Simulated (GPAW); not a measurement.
Planning a run of GPAW 26.7.0 on Cs2SnBr6 (Fm-3m). The input:

```python
import json
import numpy as np
from gpaw.mpi import world
from gpaw.response.g0w0 import G0W0

gw = G0W0('full.gpw',
    filename='gw',
    kpts=[0],
    bands=(35, 39),
    ecut=48,
    nbands=250,
    integrate_gamma='WS',
    ppa=True)
gw.calculate()
res = {mode: {k: v for k, v in r.items() if k != 'sigma_eskwn'}
       for mode, r in gw.all_results.items()}

if world.rank == 0:
    with open('result.json', 'w') as f:
        json.dump(res, f, default=lambda x: x.tolist())
```

```sh
mpirun -n 4 gpaw python run.py
```

The stored states that it reads are on a 2×2×2 mesh. It takes space group Fm-3m (No. 225, cubic). The conventional cell has a = 10.986 Å, b = 10.986 Å, c = 10.986 Å, α = 90.00°, β = 90.00°, γ = 90.00°. Nearest to Cs lie 12 Br at 3.89 Å. Sn has 6 Br at 2.63 Å nearest. Nearest to Br lie 1 Sn at 2.63 Å and 4 Cs at 3.89 Å. Farther neighbours and most contacts between anions are not listed.

**Question.** Estimate wall time and host memory on 4 MPI ranks of Intel Xeon 6975P-C (Granite Rapids), shared host.

It took 47 s; on shared hardware allow 24 s to 95 s. Peak host memory was 3.9 GiB.

The screening grows as filled bands × empty bands × pairs of k points, times the square of the screening basis for the matrix.

[Paths, hosts, dates, memory and timing lines, banners, echoed tables and standing remarks are left out of the program output.]

[Logs are printed without paths, hosts, clocks, repeated set-up lines and the standing remarks that a program may print on its own settings, such as how far it seeks lower states.]

[Runs of the session that timed out or met a known fault of the program may be left out.]

[Hosts, paths, dates, database ids (printed as entryN), source tags and the programs' standing remarks are cut or masked in the printed files.]
